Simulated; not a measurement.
# Charge state +2 of V_O (site 1) in Sc2Si2O7 (C2/m), part 2 of 2

Wanted: the geometry of V_O (site 1) at charge +2 in Sc2Si2O7 (C2/m), and the states that it brings. We take a cell of 88 host atoms with 1 O taken out.

Plane-wave PAW DFT, PBEsol; relaxation and single points of a defect supercell at fixed charge in a uniform background.

So far. Step 2 (Relaxing the atoms, PBEsol): Among the atoms that came to bonding distance: Si80–O63 1.75 Å (from 3.38).

## Step 3: Levels and charges at this geometry

Level of this step: plane-wave PAW DFT, PBEsol; single point of a charged defect supercell on the structure relaxed with PBEsol.

This run also reports how far each state near the gap is spread.

The input, qp2.point/input.yaml:

```yaml
crystal:
  checkpoint: "../qp2.relax_smeared.run"
  host: checkpoint
total_charge: 2
basis:
  ecutwfc: 420
  xc_grid: 2
hamiltonian:
  xc: pbesol
kpoints:
  mp_grid: { grid: [1, 1, 1] }
scf:
  occupations: { method: fermi_dirac, width: 0.01 }
  max_iter: 100
output:
  forces: true
  eigenvalues: true
  charged_corrections:
    epsilon: [[3.73, 0.0, 0.05], [0.0, 3.63, 0.0], [0.05, 0.0, 3.43]]
    static_epsilon: [[12.14, 0.0, -0.56], [0.0, 10.01, 0.0], [-0.56, 0.0, 9.26]]
    defect_position: [0.53924, 0.696638, 0.606704]
  eigenstates: { localisation: true }
  populations: true
  band_densities: [{ bands: [v1, v1] }, { bands: [c1, c1] }]
  write_density: true
  write_potential: true
  volumetric_format: npy
checkpoint:
  read: "../qp2.relax_smeared.run"
  write: "../qp2.point.run"
  compress: false
  write_wavefunctions: false
  write_every: 100000
```

Launch:

```
dft run input.yaml --threads 4 --pin off --max-ram 6594MiB --backend cpu --events-out ev --progress --plain --runs-dir out
```

Numbers of over 12 decimals in the logs are rounded to 6 here.

Log:

```text
[...]
crystal.checkpoint: the structure is that of <dir>, a `relax` run, at its step 11: its result, under pbesol at a charge of 2 e; 87 atoms read, 0 with a starting moment; crystal.structure_sha256 for this input is
[...]
Crystal: 87 atoms, lattice volume = 1007.894 Å³
Basis set: ecut = 420 eV, 19713 PW (Γ), exchange–correlation on 144×144×128 points (8 copies of the dense FFT grid, shifted against one another)
Bands: 371, of which v1, the nominal top of the filled ones, is band 284 counted from 1 (283 counted from 0)
Symmetry: 1 space group operations
[...]
k-points: 1
[...]
Stability of the state it starts from, as read at its close in the unpolarized treatment: not read negative (Ritz values of 1 − χ₀K, real part plus size of imaginary part, from 1.1 to 1.6, by its mixing steps under no symmetry)
[...]
SCF iter   1: F=—  HF=-74728.940056 eV  |F-HF|=—  |Δ(HF+E_count)|=         —  Δρ=3.34e-6  dr2=9.16e-8  ethr=5.10e-11  ⟨swp⟩=4.0  Hψ=917  notcnv=0
[...]
SCF iter   2: F=-74728.940056 eV  HF=-74728.940056 eV  |F-HF|=1.19e-8  |Δ(HF+E_count)|=   1.16e-9  Δρ=1.11e-6  dr2=1.55e-8  ethr=1.61e-11  ⟨swp⟩=7.0  Hψ=1945  notcnv=0
SCF 1 converged in 2 iterations: F = -74728.940056 eV  dr2 = 1.55e-8
[...]
SCF converged after 2 iterations
Free energy (F): -74728.940056 eV
[...]
Internal energy: -74728.940056 eV  (E = F + TS)
E sigma→0 (E₀):  -74728.940056 eV
Fermi energy:    8.286355 eV
[...]
--- Forces (eV/Å), atoms counted from 1 ---
  atom   1  Sc    -0.00003703    -0.00387437    -0.00040812
  atom   2  Sc     0.00142009    -0.00150832    -0.00129332
  [... 24 atoms left out ...]
  atom  27  O     -0.00086751     0.00094772     0.00015766
  [... 7 atoms left out ...]
  atom  35  Sc     0.00134612     0.00107890     0.00168708
  [... 2 atoms left out ...]
  atom  38  O     -0.00025903    -0.00110681     0.00046050
  [... 38 atoms left out ...]
  atom  77  O      0.00051687     0.00060835    -0.00095190
  atom  78  Sc    -0.00180756     0.00181464     0.00005377
  [... 1 atom left out ...]
  atom  80  Si     0.00270554     0.00495487     0.00013528
  [... 2 atoms left out ...]
  atom  83  O     -0.00041487    -0.00164932    -0.00485128
  [... 1 atom left out ...]
  atom  85  O     -0.00364166     0.00155483     0.00091987
  atom  86  O      0.00319301    -0.00057249     0.00211389
  atom  87  O      0.00196110     0.00315941    -0.00213938
  max |Σ_I F_I| component: 8.80e-5 eV/Å
[...]
F Makov-Payne    = n/a  (the rows are of the electrons' constant alone; dft place-levels tells what screens the charge)
[...]
--- Band table (eV) ---
[...]
--- Löwdin populations: 87 sites ---
  site symbol       q [e]
     0     Sc      9.6738
     1     Sc      9.7037
  [... 24 atoms left out ...]
    26      O      6.7617
  [... 7 atoms left out ...]
    34     Sc      9.6867
  [... 2 atoms left out ...]
    37      O      6.7548
  [... 38 atoms left out ...]
    76      O      6.7375
    77     Sc      9.6793
  [... 1 atom left out ...]
    79     Si      2.3440
  [... 2 atoms left out ...]
    82      O      6.7465
  [... 1 atom left out ...]
    84      O      6.7678
    85      O      6.7269
    86      O      6.7229
  spilling = 0.007885 (of n_electrons = 568.000000)
--- Band densities, each state counted as filled ---
  window                                       electrons  max residual (eV)  cut levels
  bands: [v1, v1]                               2.000000             1.4e-9           0
  bands: [c1, c1]                               2.000000             3.6e-5           0
```

The job ended after 8.9 s (4 threads of Arm Neoverse V2, shared host; peak memory 1.3 GiB; 33 s of CPU time).

States next to the filling edge at the first k-point, on the run's own zero (eigenstates.tsv). The participation number counts the atoms that a state is spread over, of 87; bands count from 0.

```
spin  band  energy (eV)  occupation  participation  largest share on  share
both   278        5.892        2.00           27.3               O22   0.11
both   279        5.913        2.00           33.6               O21   0.06
both   280        5.942        2.00           25.0               O43   0.11
both   281        5.968        2.00           16.7               O22   0.14
both   282        5.981        2.00           30.9               O32   0.07
both   283        6.071        2.00           17.0               O11   0.16
both   284       10.502        0.00           18.2              Sc35   0.15
both   285       10.543        0.00            6.9              Sc35   0.34
both   286       10.736        0.00            7.9              Sc35   0.28
both   287       10.781        0.00            8.9              Sc45   0.22
both   288       10.887        0.00           10.3              Sc78   0.23
```

Under PBEsol at the zone centre alone, the highest filled state is spread over 17 of 87 atoms, and the lowest empty one, 4.43 eV above it, is spread over 18 of 87 atoms.

Valence electrons by atom (Löwdin), nearest atoms first, with the excess over far atoms of the same element, which can also hold differences between inequivalent host sites (the log counts sites from 0):

```
atom  distance from the centre (Å)  electrons  excess
Sc35                          2.29      9.687   0.000
 O27                          2.34      6.762   0.017
Sc78                          2.43      9.679  -0.007
 O86                          2.57      6.727  -0.018
 O83                          2.76      6.746   0.002
 O85                          2.78      6.768   0.023
Si80                          2.81      2.344   0.000
 O87                          2.89      6.723  -0.022
```

Smooth density of the highest filled band in the ac plane at fractional y = 0.698, through the centre, with atoms of Sc and O within 0.45 Å of it.

Ten steps, logarithmic in the rise over the least value, from '0' (0.000 Å⁻³) to '9' (0.073 Å⁻³), each cell a mean:
```
000123320000000000001100000000
000257620000000000013211000000
001379864100000000025554100000
001357985200000000023564100000
000115764100000000000232000000
000003431000000000000000000000
000000000000000000000000000000
121000011100000000000000000000
231000122100000000000000000000
242000111000000000000000000000
342000000110000000001100010000
110000000110000000112110011100
000012200000000000234310000000
000135410000000001357620000000
000257642100000001479853100000
000246863100010001368984200000
000004641000000000115763100000
000001210000000000003320000000
010000012100000010000001100000
331000233210001231000123210001
563200234200002552100234210013
556400232100001355300233200013
034200111001000255200111111001
011001211011000122000000011000
```
Columns run along a (10.7 Å), rows up along c (9.4 Å). Atoms in or near the plane, at fractional coordinates: Sc at (0.35, 0.00), O at (0.05, 0.11), O at (0.19, 0.36), O at (0.04, 0.61), O at (0.20, 0.86), Sc at (0.86, 0.02), O at (0.54, 0.10), O at (0.69, 0.36), Sc at (0.84, 0.50), O at (0.71, 0.87).

Smooth density of the lowest empty band in the ac plane at fractional y = 0.698, through the centre, with atoms of Sc and O within 0.45 Å of it.

Values in units of 1e-2 Å⁻³, 13 rows by 16 columns, each cell a mean:
```
0.0 0.0 0.0 0.1 0.2 0.4 0.1 0.0 0.0 0.0 0.0 0.1 0.3 1.3 0.6 0.0
0.0 0.0 0.1 0.3 0.1 0.2 0.1 0.0 0.0 0.1 0.3 0.7 0.0 0.2 0.2 0.0
0.0 0.0 0.1 0.3 0.0 0.1 0.2 0.1 0.0 0.0 0.0 0.1 0.0 0.1 0.1 0.0
0.0 0.0 0.1 0.0 0.0 0.3 0.7 0.5 0.2 0.1 0.1 0.0 0.0 0.1 0.1 0.0
0.0 0.0 0.0 0.0 0.1 1.8 3.2 1.5 0.5 0.2 0.1 0.0 0.1 0.7 0.8 0.1
0.0 0.1 0.1 0.3 1.0 5.5 7.4 1.7 0.5 0.3 0.1 0.1 0.1 2.5 2.0 0.1
0.0 0.0 0.2 0.6 4.5 6.6 0.7 0.2 0.2 0.1 0.1 0.1 0.9 2.8 0.8 0.1
0.0 0.1 0.1 0.1 0.2 0.3 0.1 0.0 0.0 0.0 0.1 0.3 0.1 0.3 0.1 0.0
0.0 0.1 0.2 0.7 0.1 0.1 0.1 0.0 0.0 0.0 0.1 0.2 0.1 0.2 0.1 0.0
0.0 0.0 0.1 0.2 0.0 0.1 0.1 0.1 0.0 0.0 0.1 0.1 0.0 0.1 0.2 0.1
0.0 0.0 0.0 0.1 0.0 0.1 0.3 0.1 0.1 0.0 0.1 0.1 0.0 0.6 0.9 0.2
0.0 0.1 0.1 0.0 0.0 0.5 1.0 0.1 0.1 0.1 0.1 0.1 0.1 2.8 4.9 0.3
0.0 0.0 0.1 0.1 0.4 1.2 0.7 0.0 0.0 0.0 0.1 0.1 1.0 7.1 3.1 0.0
```
Columns run along a (10.7 Å), rows up along c (9.4 Å). Atoms in or near the plane, at fractional coordinates: Sc at (0.35, 0.00), O at (0.05, 0.11), O at (0.19, 0.36), O at (0.04, 0.61), O at (0.20, 0.86), Sc at (0.86, 0.02), O at (0.54, 0.10), O at (0.69, 0.36), Sc at (0.84, 0.50), O at (0.71, 0.87).

Electrostatic potential energy in the ac plane at fractional y = 0.698, through the centre, with atoms of Sc and O within 0.45 Å of it. With pseudopotentials it is smooth inside the atoms' cores, unlike the true potential.

Values in eV, 13 rows by 16 columns, each cell a mean:
```
 11  11   9   2   0 -19 -11   7  11  10   9  -1   0 -13  -9   7
 12  11 -12 -34  -1   7   8  11  12  11  -3 -35  -9   8  10  12
 11   6  -6 -10  10  12  12  13  13  12   7  -6   8  12  12  13
  9  -2  -7   6  11  12  11  12  12  12  12  12  12  12  12  12
-24 -14   4   9  10   7   7   9  11  12  12  13  11   7   7   6
-24  -5  10   9   0 -15  -6   6  10  11  12  11   3 -17 -13   0
 10  11  10   7 -10 -32 -11   7  10  10  11   9  -4 -33 -22   5
 12  11  -3 -19  -1  -3   5  10  12  11  -1 -17   1  -4   2  10
 12  10 -16 -28   5  10  11  12  12  10 -16 -29   5  10  11  12
 11   5  -2   4  11  12  12  13  11   5  -1   4  11  12  12  12
 -1  -6  -2   6  11  11  11  12   1  -3   0   7  11   9   8  10
-31 -23   8  10   8   0  -1   3 -33 -21   8  10   7  -9 -12   1
 -1   5  10  10   0 -28 -25   2  -4   4  10  10  -1 -33 -33  -1
```
Columns run along a (10.7 Å; values clipped at the 3rd and 97th percentile), rows up along c (9.4 Å). Atoms in or near the plane, at fractional coordinates: Sc at (0.35, 0.00), O at (0.05, 0.11), O at (0.19, 0.36), O at (0.04, 0.61), O at (0.20, 0.86), Sc at (0.86, 0.02), O at (0.54, 0.10), O at (0.69, 0.36), Sc at (0.84, 0.50), O at (0.71, 0.87).

From the caveats of place-levels on the PBEsol run of this state at the zone centre alone, each cut to its opening words:

- charge +2: how wide its charge is, is not read beside other atoms or cores, and a band state would take no correction
- charge +2: its only k-point is the zone centre, where a defect's energies can be off by tenths of an eV or more
- charge +2: the far atoms show a dipole or second moment of the defect's charge, for which the correction takes or leaves out 0.201 eV: further moments aren't read, and [...]
- charge +2: its displacements don't fall off away from the defect: farther atoms stand 0.089 Å off the host's places

## Step 4: What came out

| Item | Value |
| --- | --- |
| charge | +2 |
| total moment | none, the run has no spin polarisation |
| energy gained in the first finished relaxation of this state as set up | 5.15 eV, from the randomly displaced start |
| largest displacement from the ideal sites | 1.17 Å |
| atoms nearest to the centre | Sc 2.29, O 2.34, Sc 2.43, O 2.57, O 2.76, O 2.78, Si 2.81 Å |
| correction by place-levels, image charge and alignment (PBEsol) | 0.37 eV |
| highest filled state at the first k-point | spread over 17 of 87 atoms |
| lowest empty state at the first k-point | 4.43 eV above it, spread over 18 of 87 atoms |

In words: At charge +2 the cell relaxes by 5.15 eV from its start (a figure that depends in part on that start) in its first finished relaxation; after the last one (PBEsol) atoms stand up to 1.17 Å from the ideal sites; at the first k-point the highest filled state is spread over 17 of 87 atoms and the lowest empty one lies 4.43 eV above it. place-levels (PBEsol) holds charge +2 at 0 μB, and puts (+2/+1) at 3.31 eV (no change of the lowest state) above the valence top, with a gap of 4.42 eV. The energy fell by 5.152 eV from the randomly displaced start; against the sites as typed, Si80 ends farthest off, by 1.17 Å, once the mean shift is taken out. Fixed occupations did not converge here, and a width of 0.01 eV did. Limits: sampling at the zone centre alone can move energies of charged and open-shell states by tenths of an eV or more in cells of this size; PBEsol makes the gap too small and tends to spread out bound carriers.

[Logs are printed without paths, hosts, clocks, repeated set-up lines and the standing remarks that a program may print on its own settings, such as how far it seeks lower states.]

[Hosts, paths, dates, database ids (printed as entryN), source tags and the programs' standing remarks are cut or masked in the printed files.]

[A defect's name tells the site on which it was built; relaxed atoms can leave that site.]

[For some hosts the program warned that the k-mesh of the response run may be too coarse for force constants and the static dielectric constant; such warnings are not shown here.]
